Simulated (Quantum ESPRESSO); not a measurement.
**ZnSe (Stilleite): zone-centre phonons**

Which modes does ZnSe (Stilleite) have at the zone centre?

Main program and level: Quantum ESPRESSO 7.5; DFT LDA, scalar-relativistic, plane waves, PseudoDojo norm-conserving pseudopotentials.

**Measured values to reproduce.**

For ZnSe, zincblende (pure ZnSe, earlier work), “Phonon-based partition of (ZnSe-like) semiconductor mixed crystals on approach to their pressure-induced structural transition” (2020, arxiv:2008.07187) quotes earlier work: Raman mode (TO) about 207 cm⁻¹ [Literature Raman frequency quoted as a normalising parameter in the cross-section model].

### 1. Set-up

The structure is cubic, space group F-43m (No. 216). Conventional cell: a = 5.668 Å, b = 5.668 Å, c = 5.668 Å, α = 90.00°, β = 90.00°, γ = 90.00°. Nearest to Zn lie 4 Se at 2.45 Å. Nearest to Se lie 4 Zn at 2.45 Å. Farther neighbours and most contacts between anions are not listed.

Structure file:

```
CELL_PARAMETERS angstrom
-2.83380 0.00000 2.83380
0.00000 2.83380 2.83380
-2.83380 2.83380 0.00000
ATOMIC_POSITIONS crystal
Zn 0.00000 0.00000 0.00000
Se 0.25000 0.25000 0.25000
```

### 2. A first look

A cheap run with smearing and empty bands tells whether the crystal has a gap, which decides between fixed occupations and smearing later on.

Input file probe.in:

```
 &control
    calculation='scf',
    prefix='x',
    outdir='./tmp',
    pseudo_dir='./pseudo',
    tprnfor=.true.,
    tstress=.true.,
    verbosity='high',
 /
 &system
    ibrav=2,
    celldm(1)=10.71021178,
    nat=2,
    ntyp=2,
    ecutwfc=95.0,
    occupations='smearing',
    smearing='gaussian',
    degauss=0.01,
 /
 &electrons
    conv_thr=1.0d-07,
    mixing_beta=0.7,
    electron_maxstep=100,
 /
ATOMIC_SPECIES
 Zn     65.3800  Zn.upf
 Se     78.9710  Se.upf
ATOMIC_POSITIONS crystal
 Zn     0.000000000   0.000000000   0.000000000
 Se     0.250000000   0.250000000   0.250000000
K_POINTS automatic
 6 6 6 0 0 0
```

Command:

```
$ OMP_NUM_THREADS=1 mpirun -n 4 pw.x -nk 4 -in probe.in > probe.out
```

Output:

```text
[banners, grids, parts of the stress and lines that vanish by symmetry left out]
Program PWSCF v.7.5
     bravais-lattice index     =            2
     lattice parameter (alat)  =      10.7102  a.u.
[...]
kinetic-energy cutoff     =      95.0000  Ry
     charge density cutoff     =     380.0000  Ry
     scf convergence threshold =      1.0E-07
[...]
Exchange-correlation= SLA  PW   NOGX NOGC
                           (   1   4   0   0   0   0   0)
[...]
24 Sym. Ops. (no inversion) found
[...]
(     0          1          0      )
                  (     0          0          1      )
[...]
(  0.0000000  1.0000000  0.0000000 )
                  (  0.0000000  0.0000000  1.0000000 )
[...]
(     1          0         -1      )
                  (     0          0         -1      )
[...]
(  0.0000000  1.0000000  0.0000000 )
[...]
(    -1          0          1      )
                  (    -1          0          0      )
[...]
(  0.0000000  0.0000000  1.0000000 )
                  (  0.0000000 -1.0000000  0.0000000 )
[...]
number of k points=    16  Gaussian smearing, width (Ry)=  0.0100
[...]
End of self-consistent calculation
[...]
the Fermi energy is     8.5931 ev
!    total energy              =    -660.30156404 Ry
[...]
convergence has been achieved in   7 iterations
[...]
atom    1 type  1   force =     0.00000000    0.00000000    0.00000000
     atom    2 type  2   force =     0.00000000    0.00000000    0.00000000
[...]
Total force =     0.000000     Total SCF correction =     0.000000
[...]
total   stress  (Ry/bohr**3)                   (kbar)     P=      -35.04
[...]
XML data file, charge density, pseudopotentials, collected wavefunctions

   JOB DONE.
```

The job ended after 6.6 s (4 MPI ranks of Arm Neoverse V1, shared host; 26 s of CPU time).

This step gave:

```yaml
volume_per_atom: 22.76 Å³
pressure: -3.504 GPa
gap_on_the_k_mesh: 1.028 eV
```

A gap of 1.0 eV opens on this mesh, so the crystal is taken as an insulator; the start stands at -3.5 GPa.

### 3. Relaxing the cell and atoms

The relaxation runs at a cutoff a fifth above that of the response, since stress converges more slowly with the basis than frequencies do. Forces and stress are brought to rest with tight thresholds.

Input file relax.in:

```
 &control
    calculation='vc-relax',
    prefix='x',
    outdir='./tmp',
    pseudo_dir='./pseudo',
    tprnfor=.true.,
    tstress=.true.,
    forc_conv_thr=2.0d-05,
    etot_conv_thr=1.0d-07,
    nstep=40,
 /
 &system
    ibrav=2,
    celldm(1)=10.71021178,
    nat=2,
    ntyp=2,
    ecutwfc=114,
    occupations='fixed',
    nbnd=20,
 /
 &electrons
    conv_thr=1.0d-11,
    mixing_beta=0.7,
    electron_maxstep=100,
 /
 &ions
 /
 &cell
    press_conv_thr=0.2,
 /
ATOMIC_SPECIES
 Zn     65.3800  Zn.upf
 Se     78.9710  Se.upf
ATOMIC_POSITIONS crystal
 Zn     0.000000000   0.000000000   0.000000000
 Se     0.250000000   0.250000000   0.250000000
K_POINTS automatic
 8 8 8 0 0 0
```

Command:

```
$ OMP_NUM_THREADS=1 mpirun -n 4 pw.x -nk 4 -in relax.in > relax.out
```

Output:

```text
[banners, grids, parts of the stress and lines that vanish by symmetry left out]
[banner, memory and clock lines left out]
Program PWSCF v.7.5

[...]
kinetic-energy cutoff     =     114.0000  Ry
     charge density cutoff     =     456.0000  Ry
     scf convergence threshold =      1.0E-11
[...]
energy convergence thresh.=      1.0E-07
     force convergence thresh. =      2.0E-05
     press convergence thresh. =      2.0E-01
     Exchange-correlation= SLA  PW   NOGX NOGC
                           (   1   4   0   0   0   0   0)
[...]
24 Sym. Ops. (no inversion) found
[...]
number of k points=    29
[...]
End of self-consistent calculation
[...]
highest occupied, lowest unoccupied level (ev):     8.0662    9.0962
!    total energy              =    -660.30205171 Ry
[...]
convergence has been achieved in  10 iterations
[...]
atom    1 type  1   force =     0.00000000   -0.00000000   -0.00000000
     atom    2 type  2   force =    -0.00000000    0.00000000    0.00000000
     Total force =     0.000000     Total SCF correction =     0.000000
[...]
total   stress  (Ry/bohr**3)                   (kbar)     P=      -35.06
[...]
number of bfgs steps    =   0
[...]
CELL_PARAMETERS (alat= 10.71021178)
[...]
ATOMIC_POSITIONS (crystal)
Zn              -0.0000000000       -0.0000000000        0.0000000000
Se               0.2500000000        0.2500000000        0.2500000000
[...]
New effective cutoffs (rho, wfc):  461.15  115.35
[...]
End of self-consistent calculation
[...]
highest occupied, lowest unoccupied level (ev):     8.3431    9.4449
!    total energy              =    -660.30315788 Ry
[...]
convergence has been achieved in   6 iterations
[...]
atom    1 type  1   force =    -0.00000000    0.00000000    0.00000000
     atom    2 type  2   force =    -0.00000000   -0.00000000    0.00000000
     Total force =     0.000000     Total SCF correction =     0.000000
[...]
total   stress  (Ry/bohr**3)                   (kbar)     P=      -24.40
[...]
number of bfgs steps    =   1
[...]
CELL_PARAMETERS (alat= 10.71021178)
[...]
ATOMIC_POSITIONS (crystal)
Zn               0.0000000000        0.0000000000       -0.0000000000
Se               0.2500000000        0.2500000000        0.2500000000
[...]
New effective cutoffs (rho, wfc):  469.55  117.46
[...]
End of self-consistent calculation
[...]
highest occupied, lowest unoccupied level (ev):     8.7724    9.9848
!    total energy              =    -660.30401543 Ry
[...]
convergence has been achieved in  10 iterations
[...]
atom    1 type  1   force =    -0.00000000   -0.00000000   -0.00000000
     atom    2 type  2   force =     0.00000000    0.00000000    0.00000000
     Total force =     0.000000     Total SCF correction =     0.000000
[...]
total   stress  (Ry/bohr**3)                   (kbar)     P=       -6.43
[...]
number of bfgs steps    =   2
[...]
CELL_PARAMETERS (alat= 10.71021178)
[...]
ATOMIC_POSITIONS (crystal)
[...]
New effective cutoffs (rho, wfc):  472.54  118.20
[...]
End of self-consistent calculation
[...]
highest occupied, lowest unoccupied level (ev):     8.9262   10.1781
!    total energy              =    -660.30407256 Ry
[...]
convergence has been achieved in   8 iterations
[...]
atom    1 type  1   force =     0.00000000    0.00000000    0.00000000
     atom    2 type  2   force =     0.00000000    0.00000000    0.00000000
     Total force =     0.000000     Total SCF correction =     0.000000
[...]
total   stress  (Ry/bohr**3)                   (kbar)     P=        0.44
[...]
number of bfgs steps    =   3
[...]
CELL_PARAMETERS (alat= 10.71021178)
[...]
ATOMIC_POSITIONS (crystal)
[...]
New effective cutoffs (rho, wfc):  472.35  118.15
[...]
End of self-consistent calculation
[...]
highest occupied, lowest unoccupied level (ev):     8.9163   10.1657
!    total energy              =    -660.30407282 Ry
[...]
convergence has been achieved in   6 iterations
[...]
atom    1 type  1   force =     0.00000000    0.00000000   -0.00000000
     atom    2 type  2   force =    -0.00000000   -0.00000000   -0.00000000
     Total force =     0.000000     Total SCF correction =     0.000000
[...]
total   stress  (Ry/bohr**3)                   (kbar)     P=       -0.01
[...]
number of bfgs steps    =   4
[...]
small trust_radius: resetting bfgs history
[...]
CELL_PARAMETERS (alat= 10.71021178)
[...]
ATOMIC_POSITIONS (crystal)
[...]
New effective cutoffs (rho, wfc):  472.35  118.15
[...]
End of self-consistent calculation
[...]
highest occupied, lowest unoccupied level (ev):     8.9164   10.1657
!    total energy              =    -660.30407282 Ry
[...]
convergence has been achieved in   2 iterations
[...]
atom    1 type  1   force =    -0.00000000   -0.00000000   -0.00000000
     atom    2 type  2   force =     0.00000000    0.00000000   -0.00000000
     Total force =     0.000000     Total SCF correction =     0.000000
[...]
total   stress  (Ry/bohr**3)                   (kbar)     P=       -0.00
[...]
bfgs converged in   6 scf cycles and   5 bfgs steps
[...]
End of BFGS Geometry Optimization
     Final enthalpy           =    -660.3040728186 Ry
     File ./tmp/x.bfgs deleted, as requested
[...]
CELL_PARAMETERS (alat= 10.71021178)
[...]
ATOMIC_POSITIONS (crystal)
Zn              -0.0000000000        0.0000000000       -0.0000000000
Se               0.2500000000        0.2500000000        0.2500000000
[...]
Final scf calculation at the relaxed structure.
[...]
kinetic-energy cutoff     =     114.0000  Ry
     charge density cutoff     =     456.0000  Ry
     scf convergence threshold =      1.0E-13
[...]
press convergence thresh. =      2.0E-01
     Exchange-correlation= SLA  PW   NOGX NOGC
                           (   1   4   0   0   0   0   0)
[...]
24 Sym. Ops. (no inversion) found
[...]
number of k points=    29
[...]
End of self-consistent calculation
[...]
highest occupied, lowest unoccupied level (ev):     8.9164   10.1658
!    total energy              =    -660.30406538 Ry
[...]
convergence has been achieved in  12 iterations
[...]
atom    1 type  1   force =    -0.00000000   -0.00000000   -0.00000000
     atom    2 type  2   force =     0.00000000    0.00000000    0.00000000
     Total force =     0.000000     Total SCF correction =     0.000000
[...]
total   stress  (Ry/bohr**3)                   (kbar)     P=       -0.02
[...]
XML data file, charge density, pseudopotentials, collected wavefunctions
```

The job ended after 2.2 min (4 MPI ranks).

Step by step:

| step | energy less that of the first step (eV) | largest force (eV/Å) | pressure (GPa) | volume (Å³) |
| --- | --- | --- | --- | --- |
| 1 | 0.0000 | 0.0000 | -3.51 | 45.51 |
| 2 | -0.0150 | 0.0000 | -2.44 | 44.70 |
| 3 | -0.0267 | 0.0000 | -0.64 | 43.51 |
| 4 | -0.0275 | 0.0000 | 0.04 | 43.10 |
| 5 | -0.0275 | 0.0000 | 0.00 | 43.12 |
| 6 | -0.0275 | 0.0000 | 0.00 | 43.12 |
| 7 | -0.0274 | 0.0000 | 0.00 | 43.12 |

| conventional cell, symmetrised | before | after | change |
| --- | --- | --- | --- |
| a (Å) | 5.668 | 5.567 | -1.8 % |
| b (Å) | 5.668 | 5.567 | -1.8 % |
| c (Å) | 5.668 | 5.567 | -1.8 % |
| volume (Å³/atom) | 22.76 | 21.56 | -5.3 % |

The relaxed structure:

```
CELL_PARAMETERS angstrom
-2.78331 0.00000 2.78331
0.00000 2.78331 2.78331
-2.78331 2.78331 0.00000
ATOMIC_POSITIONS crystal
Zn 0.00000 0.00000 0.00000
Se 0.25000 0.25000 0.25000
```

The last row of the table of steps is pw.x's closing run on a basis chosen anew for the final cell, so its energy can jump.

Read from the output:

| Property | Result |
| --- | --- |
| volume per atom | 21.56 Å³ |
| pressure | -0.002 GPa |
| gap on the k-mesh | 1.249 eV |

The volume changes by -5.3 % from the cell with which this run began.

### 4. Self-consistent run for the response

The response is built on this ground state, so it is converged far tighter than an energy would need. With a gap, occupations are fixed, which also allows the response to an electric field.

Input file scf.in:

```
 &control
    calculation='scf',
    prefix='x',
    outdir='./tmp',
    pseudo_dir='./pseudo',
    tprnfor=.true.,
    tstress=.true.,
 /
 &system
    ibrav=2,
    celldm(1)=10.51940265,
    nat=2,
    ntyp=2,
    ecutwfc=95.0,
    occupations='fixed',
    nbnd=20,
 /
 &electrons
    conv_thr=1.0d-12,
    mixing_beta=0.7,
    electron_maxstep=100,
 /
ATOMIC_SPECIES
 Zn     65.3800  Zn.upf
 Se     78.9710  Se.upf
ATOMIC_POSITIONS crystal
 Zn     0.000000000   0.000000000   0.000000000
 Se     0.250000000   0.250000000   0.250000000
K_POINTS automatic
 8 8 8 0 0 0
```

Command:

```
$ OMP_NUM_THREADS=1 mpirun -n 4 pw.x -nk 4 -in scf.in > scf.out
```

Output:

```text
[banners, grids, parts of the stress and lines that vanish by symmetry left out]
[banner, memory and clock lines left out]
Program PWSCF v.7.5

[...]
kinetic-energy cutoff     =      95.0000  Ry
     charge density cutoff     =     380.0000  Ry
     scf convergence threshold =      1.0E-12
[...]
Exchange-correlation= SLA  PW   NOGX NOGC
                           (   1   4   0   0   0   0   0)
[...]
24 Sym. Ops. (no inversion) found
[...]
number of k points=    29
[...]
End of self-consistent calculation
[...]
highest occupied, lowest unoccupied level (ev):     8.9164   10.1658
!    total energy              =    -660.30402769 Ry
[...]
convergence has been achieved in  11 iterations
[...]
atom    1 type  1   force =     0.00000000    0.00000000    0.00000000
     atom    2 type  2   force =    -0.00000000    0.00000000   -0.00000000
     Total force =     0.000000     Total SCF correction =     0.000000
[...]
total   stress  (Ry/bohr**3)                   (kbar)     P=       -0.02
[...]
XML data file, charge density, pseudopotentials, collected wavefunctions
```

Wall time 15 s (4 MPI ranks); 62 s of CPU time.

The cell stands at -0.002 GPa, close enough for phonons.

(Part 1 of 2 ends here.)

[Host names and launcher messages were left out of these logs when they were recorded.]

[Logs are printed without paths, hosts, clocks, repeated set-up lines and the standing remarks that a program may print on its own settings, such as how far it seeks lower states.]

[Hosts, paths, dates, database ids (printed as entryN), source tags and the programs' standing remarks are cut or masked in the printed files.]
